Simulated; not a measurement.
# LaAg (Pm-3m): a soft mode frozen in

Which phase does LaAg (Pm-3m) fall into along its unstable mode, and how much energy does it gain?

Program: an electronic-structure code. Level of theory: DFT PBEsol, scalar-relativistic, plane waves, PAW; PAW set soft_1. Results are calculated unless marked as measured.

This is a report of a sequence of runs, with most program output left out.

## 1. Set-up

Symmetry: Pm-3m, No. 221, cubic system. Conventional cell: a = 3.753 Å, b = 3.753 Å, c = 3.753 Å, α = 90.00°, β = 90.00°, γ = 90.00°. Nearest to La lie 8 Ag at 3.25 Å. Ag has 8 La at 3.25 Å nearest. Farther neighbours are not listed.

## 2. The dispersion

The cell comes from relaxations at this level that are not shown. Stability and thermal properties need the whole zone. Linear response on a 4×4×4 q mesh gives force constants as far as a supercell of that size would.

Contents of input.yaml:

```yaml
crystal:
  lattice:
    - [3.7526062995, 0.0, 0.0]
    - [0.0, 3.7526062995, 0.0]
    - [0.0, 0.0, 3.7526062995]
  atoms:
    - { symbol: La, position: [0.5, 0.5, 0.5] }
    - { symbol: Ag, position: [0.0, 0.0, 0.0] }
kpoints:
  mp_grid: { grid: [12, 12, 12] }
hamiltonian:
  xc: pbesol
  pseudopotentials: { kind: paw, paw: { folder: soft_1 }, xc_functional: pbe }
scf:
  occupations: { method: methfessel_paxton, width: 0.2 }
output:
  eigenvalues: true
phonons:
  method: dfpt
  qmesh: [4, 4, 4]
  temperatures: { t_max: 1000, t_step: 50 }
  qpath:
    path:
      - [[0.0, 0.0, 0.0], [0.0, 0.5, 0.0], [0.5, 0.5, 0.0], [0.0, 0.0, 0.0], [0.5, 0.5, 0.5], [0.0, 0.5, 0.0]]
      - [[0.5, 0.5, 0.5], [0.5, 0.5, 0.0]]
    npoints: 10
```

On the command line:

```
$ dft run input.yaml --threads 4 --pin off --max-ram 10240MiB --backend cpu --events-out ev --progress --plain --runs-dir out
```

Run time: 7.4 min. Hardware: 4 threads of Arm Neoverse V2, shared host; peak memory 3.2 GiB.

This step gave:

```yaml
volume_per_atom: 26.42 Å³
gap_on_the_k_mesh: 0 eV
sum_rule_residual_before_enforcement: 2.26e-5 eV/Å²
lowest_frequency_on_the_path: -23.22 cm⁻¹
point_group: m-3m
highest_frequency_on_the_path_or_at_a_solved_wavevector: 107.1 cm⁻¹
highest_optical_mode_at_the_zone_centre_no_lo_to_term: 103.7 cm⁻¹
lowest_optical_zone_centre_mode: 103.7 cm⁻¹
lowest_mode_on_the_q_mesh_acoustic_modes_at_gamma_apart: -23.22 cm⁻¹
```

Frequencies (cm⁻¹) solved at each irreducible wavevector; negative means imaginary. Frequencies by wavevector, by row:

```csv
q in reciprocal lattice units,star,mode 1,mode 2,mode 3,mode 4,mode 5,mode 6
0 0 0,1,0,0,0,103.7,103.7,103.7
0 0 0.25,6,36.1,36.1,60.3,96.9,96.9,97.5
0 0 -0.5,3,64.7,64.7,70.8,79.5,79.5,99.5
0 0.25 0.25,12,26.5,45.3,72.5,86.6,89.1,103.2
0 0.25 -0.5,12,23.8,47.5,57.4,77.4,95.4,106.2
0 -0.5 -0.5,3,-23.2,-23.2,53.4,75.3,107.1,107.1
0.25 0.25 0.25,8,43.4,43.4,55.7,91.9,94.8,94.8
0.25 0.25 -0.5,12,29.7,46.5,68.8,74.3,91.3,102.1
0.25 -0.5 -0.5,6,34.6,34.6,64.3,72,101.2,101.2
-0.5 -0.5 -0.5,1,64.8,64.8,64.8,95.7,95.7,95.7
```

Interpolated from a 4×4×4 q mesh. Phonon branches along the path, in cm⁻¹:

```csv
point,branch 1,branch 2,branch 3,branch 4,branch 5,branch 6
Γ,0,0,0,104,104,104
halfway,36,36,60,97,97,98
X,65,65,71,80,80,100
halfway,24,48,57,77,95,106
M,-23,-23,53,75,107,107
halfway,26,45,73,87,89,103
Γ,0,0,0,104,104,104
halfway,43,43,56,92,95,95
R,65,65,65,96,96,96
halfway,30,46,69,74,91,102
X,65,65,71,80,80,100
jump to R,65,65,65,96,96,96
halfway,35,35,64,72,101,101
M,-23,-23,53,75,107,107
```

Symmetry leaves 10 wavevectors to solve. The lowest mode among them, the acoustic zeros apart, lies at q = (0, -0.5, -0.5) and is imaginary, 23.2i cm⁻¹, so the energy falls along it.

## 3. The mode frozen in, largest atomic shift 0 Å

The mode followed lies at q = (0, -0.5, -0.5) with frequency 23.2i cm⁻¹ and is 2-fold degenerate, the softest among the wavevectors solved. At small amplitude the distorted cell has space group no. 51 by a symmetry search on the positions. The undistorted cell that holds it gives the zero of energy on the same k mesh.

System of this step: LaAg. Symmetry: Pm-3m, No. 221, cubic system. Conventional cell: a = 3.753 Å, b = 3.753 Å, c = 3.753 Å, α = 90.00°, β = 90.00°, γ = 90.00°. Nearest to La lie 8 Ag at 3.25 Å. Ag has 8 La at 3.25 Å nearest. Farther neighbours are not listed.

input.yaml, the sections that differ from step 2:

```yaml
crystal:
  lattice:
    - [-3.7526062995, 0.0, 0.0]
    - [0.0, -3.7526062995, -3.7526062995]
    - [0.0, -3.7526062995, 3.7526062995]
  atoms:
    - { symbol: La, position: [0.5, 0.0, 0.5] }
    - { symbol: La, position: [0.5, 0.5, 0.0] }
    - { symbol: Ag, position: [0.0, 0.5, 0.5] }
    - { symbol: Ag, position: [0.0, 0.0, 0.0] }
kpoints:
  mp_grid: { grid: [12, 8, 8] }
output:
  forces: true
  stress: true
  eigenvalues: true
# hamiltonian, scf: as in step 2
# phonons: removed
```

Elapsed: 9.6 s, on 4 threads; peak memory 0.74 GiB; 37 s of CPU time.

Numbers from this step:

* pressure: -0.003307 GPa
* energy from the undistorted cell: 0 meV/atom

The run ends at a pressure of 0.00 GPa.

## 4. The mode frozen in, largest atomic shift 0.22 Å

The atoms are moved along the unstable eigenvector, the largest shift by 0.22 Å, with the cell fixed.

input.yaml, the sections that differ from step 3:

```yaml
crystal:
  lattice:
    - [-3.7526062995, 0.0, 0.0]
    - [0.0, -3.7526062995, -3.7526062995]
    - [0.0, -3.7526062995, 3.7526062995]
  atoms:
    - { symbol: La, position: [0.5, 0.0237723628, 0.5] }
    - { symbol: La, position: [0.5, 0.4762276372, 0.0] }
    - { symbol: Ag, position: [0.0, 0.5414547862, 0.5] }
    - { symbol: Ag, position: [0.0, -0.0414547862, 0.0] }
# kpoints, hamiltonian, scf, output: as in step 3
```

Elapsed: 15 s, on 4 threads; peak memory 0.84 GiB; 57 s of CPU time.

Numbers from this step:

- pressure: -0.4780 GPa
- energy from the undistorted cell: -2.491 meV/atom

The energy, extrapolated to zero smearing, is -2.49 meV/atom against the undistorted cell.

The run ends at a pressure of -0.48 GPa, with forces up to 0.019 eV/Å.

## 5. Energy along the mode, all amplitudes (two of the runs are shown above)

An imaginary frequency means negative curvature, so the energy should fall and then rise again as anharmonic terms take over.

Numbers from this step:

```yaml
depth_at_the_lowest_point_sampled: 2.491 meV/atom
largest_atomic_shift_at_that_point: 0.22 Å
```

The energy from the parent by largest atomic shift:

```csv
largest atomic shift (Å),energy from the parent (meV/atom)
0.000,0
0.040,-0.123
0.080,-0.48
0.140,-1.35
0.220,-2.49
0.320,-1.01
0.450,14.2
```

Displacement at unit largest shift by atom:

```csv
atom,x (Å),y (Å),z (Å),size
La1,0.000,-0.405,-0.405,0.573
La2,0.000,0.405,0.405,0.573
Ag3,0.000,-0.707,-0.707,1.000
Ag4,0.000,0.707,0.707,1.000
```

The lowest of the steps tried is at 0.22 Å, 2.49 meV/atom below the parent; the bottom of the well need not coincide with a step.

## 6. Relaxation from the frozen mode

Starting from the lowest point found, all atoms and the cell are let go, so that strain and other modes of the same symmetry can join in.

Changes to input.yaml since step 4:

```diff
@@ -21 +21,6 @@
   eigenvalues: true
+relax:
+  adjacent_minimum: "off"
+  f_tol: 0.002
+  max_steps: 120
+  cell: { stress_tol: 0.03 }
```

Run time: 1.8 min. Hardware: 4 threads; peak memory 0.88 GiB; 7.1 min of CPU time.

Step by step:

```csv
step,energy less that of the first step (eV),largest force component (eV/Å),pressure (GPa),volume (Å³)
1,0.0000,0.0134,-0.48,105.69
2,-0.0087,0.0359,0.14,104.41
3,-0.0240,0.0866,0.20,103.42
4,-0.0402,0.1123,0.33,100.71
5,-0.0424,0.1105,-0.02,102.29
6,-0.0513,0.0054,-0.07,102.26
7,-0.0516,0.0024,0.02,102.02
8,-0.0516,0.0024,-0.01,102.02
9,-0.0516,0.0002,0.00,102.03
10*,-0.0511,0.0002,0.00,102.03
```

Relaxation steps marked * repeat the geometry before them on a plane-wave basis chosen anew for their cell, so energy and pressure can jump there.

Forces are held to the 8 operations that the run works with; a distortion that breaks them can't arise in this run.

```csv
cell as run,before,after,change
a (Å),3.753,3.759,+0.2 %
b (Å),5.307,5.496,+3.6 %
c (Å),5.307,4.939,-6.9 %
volume (Å³/atom),26.42,25.51,-3.5 %
```

The atoms that moved most (Å, as changes of fractional coordinates times the final cell):

```csv
atom,dx,dy,dz,length
Ag4,0.000,0.141,0.141,0.199
Ag3,0.000,-0.141,-0.141,0.199
La1,0.000,-0.086,-0.086,0.122
La2,0.000,0.086,0.086,0.122
```

The relaxed structure:

```xyz
4
Lattice="-3.7591 0.0000 0.0000 0.0000 -3.8860 -3.8860 0.0000 -3.4923 3.4923" Properties=species:S:1:pos:R:3 pbc="T T T"
La   -1.8795   -1.9245    1.5678
La   -1.8795   -1.7646   -1.7646
Ag    0.0000   -3.9912   -0.4989
Ag    0.0000    0.3021    0.3021
```

Numbers from this step:

```
pressure        : -0.002143 GPa
volume per atom : 25.51 Å³
```

The distorted start has space group Pmma; the relaxation ends in Pmma.

## 7. The new phase in its own primitive cell

The relaxed structure is symmetrised, reduced to its primitive cell and relaxed tightly, as its phonons need.

input.yaml, the sections that differ from step 6:

```yaml
crystal:
  lattice:
    - [4.9389018181, 0.0, 0.0]
    - [0.0, 3.7590853526, 0.0]
    - [0.0, 0.0, 5.4956306378]
  atoms:
    - { symbol: La, position: [0.25, 0.5, 0.7959030191] }
    - { symbol: La, position: [0.75, 0.5, 0.2040969809] }
    - { symbol: Ag, position: [0.25, 0.0, 0.3277335081] }
    - { symbol: Ag, position: [0.75, 0.0, 0.6722664919] }
kpoints:
  mp_grid: { grid: [8, 12, 8] }
relax:
  adjacent_minimum: "off"
  f_tol: 0.001
  max_steps: 60
  cell: { stress_tol: 0.01 }
# hamiltonian, scf, output: as in step 6
```

Wall time 29 s (4 threads); peak memory 0.77 GiB; 1.9 min of CPU time.

Little changed from the start: no atom moved by 0.005 Å and no cell edge by 0.1 %.

This step gave:

| Quantity | Value |
| --- | --- |
| pressure | 0.002257 GPa |

The largest force component left is 0.39 meV/Å and the pressure is 0.002 GPa, within the tolerances set. The cell now holds 25.51 Å³/atom.

## 8. Modes of the new phase, k-mesh 8×12×8

A relaxed structure may still be a saddle point, so its zone-centre modes are computed. No field response is asked, since the mesh shows no gap.

input.yaml, the sections that differ from step 7:

```yaml
crystal:
  lattice:
    - [4.9382464522, 0.0, 0.0]
    - [0.0, 3.7591453251, 0.0]
    - [0.0, 0.0, 5.4959719753]
  atoms:
    - { symbol: La, position: [0.25, 0.5, 0.7958858793] }
    - { symbol: La, position: [0.75, 0.5, 0.2041141207] }
    - { symbol: Ag, position: [0.25, 0.0, 0.3277233989] }
    - { symbol: Ag, position: [0.75, 0.0, 0.6722766011] }
output:
  eigenvalues: true
phonons:
  method: dfpt
# kpoints, hamiltonian, scf: as in step 7
# relax: removed
```

Wall time 2.1 min (4 threads); peak memory 2.5 GiB; 7.9 min of CPU time.

This step gave:

- sum-rule residual before enforcement: 1.18e-4 eV/Å²
- point group: mmm
- highest optical mode at the zone centre (no LO-TO term): 116.8 cm⁻¹
- lowest optical zone-centre mode: 44.87 cm⁻¹

Patterns of degenerate modes are one choice out of their space. Modes at Γ, with each element's share of the kinetic energy:

```csv
mode,frequency (cm⁻¹),symmetry,La %,Ag %
1,0.0,acoustic,56,44
2,0.0,acoustic,56,44
3,0.0,acoustic,56,44
4,44.9,B2g,53,47
5,55.7,B3g,87,13
6,76.0,Ag,44,56
7,89.9,B3g,13,87
8,102.8,Ag,56,44
9,105.2,B1u,44,56
10,109.8,B2u,44,56
11,112.6,B3u,44,56
12,116.8,B2g,47,53
```

Displacements in mode 4 (44.9 cm⁻¹), the largest set to 1:
```
La1 -0.94  0.00  0.00
La2  0.94  0.00  0.00
Ag3  1.00  0.00  0.00
Ag4 -1.00  0.00  0.00
```

Displacements in mode 5 (55.7 cm⁻¹), the largest set to 1:
```
La1  0.00  1.00  0.00
La2  0.00 -1.00  0.00
Ag3  0.00 -0.44  0.00
Ag4  0.00  0.44  0.00
```

Before it was imposed, the acoustic sum rule was missed by 1.2e-4 eV/Å². Small misses are needed for a sound result but don't prove that mesh and cutoff are converged. The lowest optical mode is real, 44.9 cm⁻¹.

## 9. What came out

```yaml
unstable_mode_of_the_parent: q = (0, -0.5, -0.5), 23i cm⁻¹
depth_at_the_lowest_point_sampled: 2.49 meV/atom
largest_atomic_shift_at_that_point: 0.22 Å
space_group_reached_within_0p01_a: Pmma
energy_gained_over_the_parent_first_relaxation_on_the_mesh_of_the_frozen_mode: 15.2 meV/atom
volume_per_atom_phase_reached: 25.5 Å³
lowest_optical_zone_centre_mode_phase_reached: 44.9 cm⁻¹
highest_optical_mode_at_the_zone_centre_no_lo_to_term_phase_reached: 117 cm⁻¹
```

**Reading.** Along this mode the structure falls into Pmma, 15.2 meV/atom below the parent. At the parent's cell the well is 2.491 meV/atom deep on the steps tried, with its lowest point at a shift of 0.22 Å. Relaxing atoms and cell changes the gain by +12.74 meV/atom against the lowest step (energies at zero smearing). Most of the total comes from this relaxation. The new phase has no imaginary mode at the zone centre of its cell; other wavevectors were not checked. Of the 3 patterns followed to their end from this parent, this one reaches the lowest energy. Each path keeps the symmetry of its pattern, so a lower phase may lie along a pattern not tried. With no gap, or one that is small against the smearing, the frequencies hang on the k mesh and the smearing, most of all near Kohn anomalies. Spin-orbit coupling is left out, which can matter for the heavy elements here. The PAW files were made for PBE and serve the other functionals too. A phonon run warned that its eigensolver left some bands unconverged in a pass.

[Logs are printed without paths, hosts, clocks, repeated set-up lines and the standing remarks that a program may print on its own settings, such as how far it seeks lower states.]

[Hosts, paths, dates, database ids (printed as entryN), source tags and the programs' standing remarks are cut or masked in the printed files.]
